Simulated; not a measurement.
An input for the program (Y on the Sn site (charge -1) in SnO2 (24-atom cell)):

```yaml
crystal:
  lattice:
    - [-4.738, -4.738, 0.0]
    - [-4.738, 4.738, 0.0]
    - [0.0, -4.738, -6.373]
  atoms:
    - { symbol: "Y", position: [0.0, 0.0, 0.0] }
    - { symbol: Sn, position: [0.2510847777, 0.7489152223, 0.4978304446] }
    - { symbol: Sn, position: [0.5, 0.5, 0.0] }
    - { symbol: Sn, position: [0.7489152223, 0.2510847777, 0.5021695554] }
    - { symbol: Sn, position: [0.6239163078, 0.8760836922, 0.7521673844] }
    - { symbol: Sn, position: [0.8721863098, 0.6278136902, 0.2556273804] }
    - { symbol: Sn, position: [0.1278136902, 0.3721863098, 0.7443726196] }
    - { symbol: Sn, position: [0.3760836922, 0.1239163078, 0.2478326156] }
    - { symbol: O, position: [0.6848421478, 0.0, 0.0] }
    - { symbol: O, position: [0.9427198844, 0.7526414421, 0.5052828841] }
    - { symbol: O, position: [0.1925989219, 0.5, 0.0] }
    - { symbol: O, position: [0.4480027685, 0.2473585579, 0.4947171159] }
    - { symbol: O, position: [0.6239088994, 0.1832685993, 0.7521822012] }
    - { symbol: O, position: [0.8656476066, 0.9314951452, 0.2687047869] }
    - { symbol: O, position: [0.1343523934, 0.6627903583, 0.7312952131] }
    - { symbol: O, position: [0.3760911006, 0.4310863981, 0.2478177988] }
    - { symbol: O, position: [0.3151578522, 0.0, 0.0] }
    - { symbol: O, position: [0.5519972315, 0.7526414421, 0.5052828841] }
    - { symbol: O, position: [0.8074010781, 0.5, 0.0] }
    - { symbol: O, position: [0.0572801156, 0.2473585579, 0.4947171159] }
    - { symbol: O, position: [0.6239088994, 0.5689136019, 0.7521822012] }
    - { symbol: O, position: [0.8656476066, 0.3372096417, 0.2687047869] }
    - { symbol: O, position: [0.1343523934, 0.0685048548, 0.7312952131] }
    - { symbol: O, position: [0.3760911006, 0.8167314007, 0.2478177988] }
total_charge: -1
kpoints:
  mp_grid: { grid: [3, 3, 2] }
hamiltonian:
  xc: lda
  pseudopotentials: { kind: paw, paw: { folder: soft_1 }, xc_functional: pbe }
scf:
  occupations: { method: fermi_dirac, width: 0.01 }
  n_extra_bands: 12
output:
  eigenvalues: true
magnetization:
  spin_polarized: true
  initial_magnetization: 2.0
  spin_locking: { lock_magnetization: hard }
```

```sh
dft run input.yaml --threads 8 --pin off --max-ram 17510MiB --backend cpu --events-out ev --progress --plain --runs-dir out
```

Question: How long will it take on 8 threads of Intel Xeon at 2.70GHz, shared host, and how much memory?

It took 18 s; on shared hardware allow 8.9 s to 35 s. Peak host memory was 1.9 GiB. The sizes that set the cost: 5597 plane waves a state, 10 irreducible k points and 16 SCF cycles.

[Paths, hosts, dates, memory and timing lines, banners, echoed tables and standing remarks are left out of the program output.]

[Logs are printed without paths, hosts, clocks, repeated set-up lines and the standing remarks that a program may print on its own settings, such as how far it seeks lower states.]

[Runs of the session that timed out or met a known fault of the program may be left out.]

[Cells called generated may have been cut or substituted from an entry of the Crystallography Open Database or the Materials Project.]

[Hosts, paths, dates, database ids (printed as entryN), source tags and the programs' standing remarks are cut or masked in the printed files.]
